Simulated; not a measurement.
# Angle-resolved view of the (001) face of SrAlSi (slab Sr3Al4Si4), part 3 of 3

Wanted: the bands by layer, the work function or ionisation potential, and valence spectra of the (001) face of SrAlSi (slab Sr3Al4Si4).

DFT, PBEsol, plane-wave PAW, default files, scalar-relativistic.

So far, work function, upper face (eV): step 2 (relaxing the atoms) 4.59.

### Step 3. Bands by layer (continued)

Regions along c: top from 17.8 to 25.3 Å, middle from 12.4 to 16.0 Å.

States with weight above 0.08 nearest the zero at K of the zone, within the window kept, -8.0 to 2.3 eV (levels that the program groups as degenerate share a row):

```tsv
E (eV)	weight, total	weight, top	weight, middle
-2.96	1.00	0.48	0.01
-2.92	1.00	0.46	0.02
-1.49	1.00	0.12	0.45
-1.23	1.00	0.16	0.35
-0.71	1.00	0.14	0.49
-0.36	1.00	0.20	0.35
-0.29	1.00	0.47	0.03
-0.25	1.00	0.46	0.04
0.69	1.00	0.47	0.04
0.77	1.00	0.46	0.04
```

States with weight above 0.08 nearest the zero at Γ of the zone, within the window kept, -8.0 to 2.3 eV (levels that the program groups as degenerate share a row):

```tsv
E (eV)	weight, total	weight, top	weight, middle
-1.56	1.00	0.31	0.18
-1.23	2.00	0.07	0.44
-1.07	2.00	0.10	0.30
-0.40	2.00	0.97	0.02
-0.39	2.00	0.96	0.02
0.36	1.00	0.25	0.31
1.04	1.00	0.08	0.33
1.14	1.00	0.18	0.19
1.44	2.00	0.16	0.62
1.55	1.00	0.31	0.12
```

States with weight above 0.08 nearest the zero at M of the zone, within the window kept, -8.0 to 2.3 eV (levels that the program groups as degenerate share a row):

```tsv
E (eV)	weight, total	weight, top	weight, middle
-1.48	1.00	0.49	0.01
-1.01	1.00	0.21	0.40
-0.74	1.00	0.44	0.05
-0.64	1.00	0.31	0.22
-0.33	1.00	0.25	0.17
-0.20	1.00	0.39	0.06
0.42	1.00	0.12	0.25
0.92	1.00	0.34	0.12
1.30	1.00	0.37	0.07
1.35	1.00	0.47	0.04
```

The largest force component on a free atom is 0.023 eV/Å, so the atoms are at rest for these settings too. At the Fermi level the DOS is 3.52 states/eV a cell.

### Step 4. Density and potential on the grid

The density, the localisation function and the potential are written on the grid, to look at the bonding.

input.yaml reads:

```yaml
crystal:
  lattice:
    - [4.2497802178, 0.0, 0.0]
    - [-2.1248901089, 3.6804176291, 0.0]
    - [0.0, 0.0, 28.33848827]
  atoms:
    - { symbol: Al, position: [0.3333333333, 0.6666666667, 0.756697183] }
    - { symbol: Si, position: [0.6666666667, 0.3333333333, 0.7457760204] }
    - { symbol: Sr, position: [0.0, 0.0, 0.6699579851] }
    - { symbol: Al, position: [0.3333333333, 0.6666666667, 0.584328706] }
    - { symbol: Si, position: [0.6666666667, 0.3333333333, 0.584328706] }
    - { symbol: Sr, position: [0.0, 0.0, 0.5] }
    - { symbol: Al, position: [0.3333333333, 0.6666666667, 0.415671294] }
    - { symbol: Si, position: [0.6666666667, 0.3333333333, 0.415671294] }
    - { symbol: Sr, position: [0.0, 0.0, 0.3300420149] }
    - { symbol: Al, position: [0.3333333333, 0.6666666667, 0.243302817] }
    - { symbol: Si, position: [0.6666666667, 0.3333333333, 0.2542239796] }
kpoints:
  mp_grid: { grid: [12, 12, 1] }
scf:
  occupations: { method: fermi_dirac, width: 0.05 }
  n_extra_bands: 10
hamiltonian:
  xc: pbesol
  pseudopotentials: { kind: paw }
output:
  forces: true
  write_density: true
  write_potential: true
  elf: true
  volumetric_format: npy
```

Run with:

```sh
$ dft run input.yaml --threads 2 --pin off --max-ram 4096MiB --backend cpu --events-out ev --progress --plain --runs-dir out
```

Numbers of over 12 decimals in the logs are rounded to 6 here.

Output:

```text
[...]
Crystal: 11 atoms, lattice volume = 443.241 Å³
Basis set: ecut = 420 eV, 8633 PW (Γ), exchange–correlation on 60×60×384 points (8 copies of the dense FFT grid, shifted against one another)
Bands: 39, of which v1, the nominal top of the filled ones, is band 29 counted from 1 (28 counted from 0)
Symmetry: 12 space group operations
[...]
k-points: 19 of 144 (time reversal used)
[...]
SCF iter   1: F=—  HF=-15062.978836 eV  |F-HF|=—  |Δ(HF+E_count)|=         —  Δρ=3.72e-3  dr2=7.38e-1  ethr=1.77e-3  ⟨swp⟩=13.6  Hψ=5392  notcnv=0  defer=7
[...]
SCF iter   8: F=-15062.892459 eV  HF=-15062.892459 eV  |F-HF|=4.75e-9  |Δ(HF+E_count)|=   1.11e-7  Δρ=2.04e-6  dr2=2.23e-8  ethr=1.72e-10  ⟨swp⟩=24.6  Hψ=7988  notcnv=0
SCF 1 converged in 8 iterations: F = -15062.892459 eV  dr2 = 2.23e-8
[...]
SCF converged after 8 iterations
Free energy (F): -15062.892459 eV
[...]
Internal energy: -15062.864402 eV  (E = F + TS)
E sigma→0 (E₀):  -15062.878431 eV
Entropy (-TS):   -0.028057 eV (-2.551 meV/atom)
Fermi energy:    2.250964 eV
[...]
--- Forces (eV/Å), atoms counted from 1 ---
  atom   1  Al     0.00000000    -0.00000000    -0.02255352
  atom   2  Si     0.00000000     0.00000000     0.00803945
  atom   3  Sr    -0.00000000    -0.00000000     0.01506696
  atom   4  Al     0.00000000    -0.00000000    -0.05842025
  atom   5  Si     0.00000000     0.00000000    -0.08190440
  atom   6  Sr     0.00000000     0.00000000     0.00000000
  atom   7  Al     0.00000000    -0.00000000     0.05842025
  atom   8  Si     0.00000000     0.00000000     0.08190440
  atom   9  Sr     0.00000000     0.00000000    -0.01506696
  atom  10  Al     0.00000000    -0.00000000     0.02255352
  atom  11  Si     0.00000000     0.00000000    -0.00803945
  max |Σ_I F_I| component: 2.98e-16 eV/Å
--- Band table (eV; the first three rows and the last of 19) ---
  k-point 0: bands = [... 25 lower, 1.8543, 1.8619, 1.8619, 2.6129, 3.2915, 3.3861, 3.6917, 3.6917, ... 6 higher]
  k-point 1: bands = [... 25 lower, 1.3113, 1.7321, 1.7331, 2.7213, 3.4220, 3.6434, 3.8816, 3.9794, ... 6 higher]
  k-point 2: bands = [... 25 lower, 0.8590, 1.4653, 1.4657, 2.7018, 3.1425, 3.5884, 3.8231, 3.9792, ... 6 higher]
  k-point 18: bands = [... 25 lower, 1.0253, 1.5381, 1.8862, 1.9588, 2.0024, 2.9400, 3.0158, 4.6972, ... 6 higher]
```

Wall time 24 s (2 threads of Arm Neoverse V1, shared host); peak memory 0.69 GiB.

Valence density in the ca plane at fractional y = 0.333, with atoms of Si within 0.2 Å of it. It is the smooth field of the valence electrons, not physical close to the nuclei.

Ten even steps from '0' (0.00 e/Å³) to '9' (0.40 e/Å³), each cell a mean:
```
00000000000000002367764221112346775321111124
00000000000000012589996421112469998531111236
00000000000000013685588521112587468632111247
00000000000000013673268521112586138742111248
00000000000000013686688421112588678631111247
00000000000000012589986321112369997531111236
00000000000000001357754221112346765321111124
00000000000000001234432222222234443222222223
00000000000000001233322224432223333222443222
00000000000000001233322224432223333222343222
00000000000000001245443222222234543222222223
```
Columns run along c (16.0 Å, from fractional 0.00 to 0.56 of the cell), rows up along a (4.2 Å). Atoms in or near the plane, at fractional coordinates: Si at (0.42, 0.67), Si at (0.25, 0.67).

ELF in the ca plane at fractional y = 0.333, with atoms of Si within 0.2 Å of it. It is the smooth field of the valence electrons, not physical close to the nuclei.

Values, 6 rows by 16 columns, each cell a mean:
```
0.00 0.00 0.00 0.00 0.07 0.41 0.77 0.76 0.55 0.10 0.42 0.75 0.74 0.32 0.09 0.55
0.00 0.00 0.00 0.01 0.10 0.49 0.65 0.42 0.76 0.27 0.60 0.50 0.57 0.55 0.22 0.71
0.00 0.00 0.00 0.01 0.09 0.48 0.70 0.51 0.74 0.23 0.58 0.57 0.63 0.51 0.19 0.70
0.00 0.00 0.00 0.00 0.05 0.38 0.75 0.77 0.43 0.07 0.34 0.75 0.71 0.24 0.07 0.47
0.00 0.00 0.00 0.00 0.03 0.23 0.51 0.48 0.15 0.18 0.17 0.47 0.44 0.13 0.17 0.23
0.00 0.00 0.00 0.00 0.03 0.26 0.58 0.57 0.19 0.15 0.19 0.55 0.51 0.14 0.14 0.27
```
Columns run along c (16.0 Å, from fractional 0.00 to 0.56 of the cell), rows up along a (4.2 Å). Atoms in or near the plane, at fractional coordinates: Si at (0.42, 0.67), Si at (0.25, 0.67).

Electrostatic potential energy in the ca plane at fractional y = 0.333, with atoms of Si within 0.2 Å of it. With pseudopotentials it is smooth inside the atoms' cores, unlike the true potential.

Ten even steps from '0' (-39 eV) to '9' (7 eV), each cell a mean:
```
99999999999999999988899998999988889999889998
99999999999999999753579999999864368999999987
99999999999999998500048999999730016899999984
99999999999999998300028999999710005899999972
99999999999999998510048999999730016899999984
99999999999999999864579999999875468999999987
99999999999999999988899998899988889999889998
99999999999999999988999888889998889988888999
99999999999999999888999887888988889988778898
99999999999999999988999887888988889988778898
99999999999999999999999888889998899988888999
```
Columns run along c (16.0 Å, from fractional 0.01 to 0.57 of the cell; values clipped at the 3rd and 97th percentile), rows up along a (4.2 Å). Atoms in or near the plane, at fractional coordinates: Si at (0.42, 0.67), Si at (0.25, 0.67).

### Step 5. Maps in the surface zone

Analysers record intensity over the zone at fixed energy, so the same weights are taken on a square grid of wave vectors.

Changes to input.yaml since step 4:

```diff
@@ -27,5 +27,20 @@
   forces: true
-  write_density: true
   write_potential: true
-  elf: true
-  volumetric_format: npy
+  volumetric_format: []
+  eigenstates:
+    kpoints:
+      - [0.2843968, -0.2619289, 0.0]
+      - [0.3559571, -0.2977091, 0.0]
+      - [0.4275174, -0.3334893, 0.0]
+      - [0.4990778, -0.3692694, 0.0]
+      - [-0.4293619, -0.4050496, 0.0]
+      - [-0.3578016, -0.4408297, 0.0]
+      # [... 113 more points ...]
+      - [-0.0715603, 0.0357802, 0.0]
+      - [0.0, 0.0, 0.0]
+    e_range: [-3.0, 1.5]
+    unfold:
+      supercell_matrix: [[1, 0, 0], [0, 1, 0], [0, 0, 1]]
+      layers:
+        axis: 3
+        edges: [0.105863, 0.373507, 0.436753, 0.563247, 0.626493, 0.894137]
```

Output:

```text
[...]
Crystal: 11 atoms, lattice volume = 443.241 Å³
Basis set: ecut = 420 eV, 8633 PW (Γ), exchange–correlation on 60×60×384 points (8 copies of the dense FFT grid, shifted against one another)
Bands: 39, of which v1, the nominal top of the filled ones, is band 29 counted from 1 (28 counted from 0)
Symmetry: 12 space group operations
[...]
k-points: 19 of 144 (time reversal used)
[...]
SCF iter   1: F=—  HF=-15062.978836 eV  |F-HF|=—  |Δ(HF+E_count)|=         —  Δρ=3.72e-3  dr2=7.38e-1  ethr=1.77e-3  ⟨swp⟩=13.6  Hψ=5392  notcnv=0  defer=7
[...]
SCF iter   8: F=-15062.892459 eV  HF=-15062.892459 eV  |F-HF|=4.75e-9  |Δ(HF+E_count)|=   1.11e-7  Δρ=2.04e-6  dr2=2.23e-8  ethr=1.72e-10  ⟨swp⟩=24.6  Hψ=7988  notcnv=0
SCF 1 converged in 8 iterations: F = -15062.892459 eV  dr2 = 2.23e-8
[...]
SCF converged after 8 iterations
Free energy (F): -15062.892459 eV
[...]
Internal energy: -15062.864402 eV  (E = F + TS)
E sigma→0 (E₀):  -15062.878431 eV
Entropy (-TS):   -0.028057 eV (-2.551 meV/atom)
Fermi energy:    2.250964 eV
[...]
--- Forces (eV/Å), atoms counted from 1 ---
  atom   1  Al     0.00000000    -0.00000000    -0.02255352
  atom   2  Si     0.00000000     0.00000000     0.00803945
  atom   3  Sr    -0.00000000    -0.00000000     0.01506696
  atom   4  Al     0.00000000    -0.00000000    -0.05842025
  atom   5  Si     0.00000000     0.00000000    -0.08190440
  atom   6  Sr     0.00000000     0.00000000     0.00000000
  atom   7  Al     0.00000000    -0.00000000     0.05842025
  atom   8  Si     0.00000000     0.00000000     0.08190440
  atom   9  Sr     0.00000000     0.00000000    -0.01506696
  atom  10  Al     0.00000000    -0.00000000     0.02255352
  atom  11  Si     0.00000000     0.00000000    -0.00803945
  max |Σ_I F_I| component: 2.98e-16 eV/Å
--- Band table (eV; the first three rows and the last of 19) ---
  k-point 0: bands = [... 25 lower, 1.8543, 1.8619, 1.8619, 2.6129, 3.2915, 3.3861, 3.6917, 3.6917, ... 6 higher]
  k-point 1: bands = [... 25 lower, 1.3113, 1.7321, 1.7331, 2.7213, 3.4220, 3.6434, 3.8816, 3.9794, ... 6 higher]
  k-point 2: bands = [... 25 lower, 0.8590, 1.4653, 1.4657, 2.7018, 3.1425, 3.5884, 3.8231, 3.9792, ... 6 higher]
  k-point 18: bands = [... 25 lower, 1.0253, 1.5381, 1.8862, 1.9588, 2.0024, 2.9400, 3.0158, 4.6972, ... 6 higher]
```

Elapsed: 3.2 min, on 2 threads; peak memory 1.4 GiB; 6.4 min of CPU time.

A(k, E = +0.00 eV), top over kx and ky. Zero: Fermi level; centre [0, 0, 0]; axes [1, 0, 0], [0, 1, 0].

Values in eV⁻¹, 12 rows by 16 columns, each cell a mean:
```
0.18 0.32 0.82 0.53 0.55 0.56 0.64 0.96 0.96 0.64 0.56 0.55 0.53 0.82 0.32 0.18
0.08 0.20 0.63 0.43 0.43 0.49 0.82 0.95 0.95 0.82 0.49 0.43 0.43 0.63 0.20 0.08
0.27 0.48 0.85 0.60 0.64 0.53 0.55 0.81 0.81 0.55 0.53 0.64 0.60 0.85 0.48 0.27
0.50 0.91 0.65 0.77 0.75 0.28 0.19 0.19 0.19 0.19 0.28 0.75 0.77 0.65 0.91 0.50
0.62 0.77 0.88 0.82 0.58 0.16 0.08 0.10 0.10 0.08 0.16 0.58 0.82 0.88 0.77 0.62
0.46 0.45 0.75 0.29 0.15 0.09 0.12 0.23 0.23 0.12 0.09 0.15 0.29 0.75 0.45 0.46
0.46 0.45 0.75 0.29 0.15 0.09 0.12 0.23 0.23 0.12 0.09 0.15 0.29 0.75 0.45 0.46
0.62 0.77 0.88 0.82 0.58 0.16 0.08 0.10 0.10 0.08 0.16 0.58 0.82 0.88 0.77 0.62
0.50 0.91 0.65 0.77 0.75 0.28 0.19 0.19 0.19 0.19 0.28 0.75 0.77 0.65 0.91 0.50
0.27 0.48 0.85 0.60 0.64 0.53 0.55 0.81 0.81 0.55 0.53 0.64 0.60 0.85 0.48 0.27
0.08 0.20 0.63 0.43 0.43 0.49 0.82 0.95 0.95 0.82 0.49 0.43 0.43 0.63 0.20 0.08
0.18 0.32 0.82 0.53 0.55 0.56 0.64 0.96 0.96 0.64 0.56 0.55 0.53 0.82 0.32 0.18
```
Columns: kx (Å⁻¹) from -1.06 to 1.06; rows upwards: ky (Å⁻¹) from -1.06 to 1.06.

A(k, E = -0.50 eV), top over kx and ky. Zero: Fermi level; centre [0, 0, 0]; axes [1, 0, 0], [0, 1, 0].

Ten even steps from '0' (0.09 eV⁻¹) to '9' (3.34 eV⁻¹):
```
000367620000026763000
000373484222484373000
000362266424662263000
000373584212485373000
000367510000015763000
001343000000000343100
012221000000000122210
035320000000000023530
576300000131000003675
436300002898200003634
225300002989200003522
436300002898200003634
576300000131000003675
035320000000000023530
012221000000000122210
001343000000000343100
000367510000015763000
000373584212485373000
000362266424662263000
000373484222484373000
000367620000026763000
```
Columns: kx (Å⁻¹) from -1.06 to 1.06; rows upwards: ky (Å⁻¹) from -1.06 to 1.06.

Levels are drawn here with a half width of 0.1 eV, so heights of A(k,E) don't compare between steps with other widths.

In the map at +0.00 eV the intensity peaks 0.75 Å⁻¹ from the map's centre (the map runs past the first zone), and 40 % of the points pass 30 % of that peak; the grid step of 0.11 Å⁻¹ is coarse against sharp contours.

### Step 6. Summary of results

| Item | Value |
| --- | --- |
| work function | 4.59 eV |
| states held at the top | -0.25 eV at K (46 % on each face); -0.29 eV at K (47 % on each face); -0.39 eV at Γ (48 % on each face); -0.40 eV at Γ (49 % on each face) |

In words: The Fermi level of the (001) face of SrAlSi (slab Sr3Al4Si4) lies 4.59 eV below the vacuum. 13 levels of weight over 0.3 between −3.0 and 2.3 eV at the labelled points keep to the outer layers (over 36 % in the top region, under 6 % in the middle), as surface states do (in so thin a slab a quantum-well level with a node in the middle can look the same); of these the nearest to the zero is at -0.25 eV (K). At 21.2 eV the valence spectrum has its highest listed peaks within 10.8 eV at 1.6 eV (Si 3p), 4.8 eV (mixed, Si 3p leading) and 8.0 eV (Si 3s). At 1486.7 eV the valence spectrum has its highest listed peaks within 13 eV at 1.7 eV (Si 3p), 2.5 eV (mixed, Si 3p leading), 3.4 eV (mixed, Al 3s leading), 4.8 eV (Al 3s) and 8.0 eV (Si 3s), and the deeper Sr 4p line at 17.2 eV is higher still (without the spin–orbit splitting that a measurement shows). The shell named is the one with most of the intensity, cross sections included, not always the one with most states there. The structure comes from a computed Materials Project entry, not from a measurement. Small or evenly spaced maxima in the DOS and spectra can be ripples of the k-mesh or the slab's few quantum-well levels.

[Logs are printed without paths, hosts, clocks, repeated set-up lines and the standing remarks that a program may print on its own settings, such as how far it seeks lower states.]

[Hosts, paths, dates, database ids (printed as entryN), source tags and the programs' standing remarks are cut or masked in the printed files.]

[Maps of the electrostatic potential energy from the program leave out the sawtooth potential of an applied field or a dipole correction, so their vacuum need not be flat; work functions include it.]
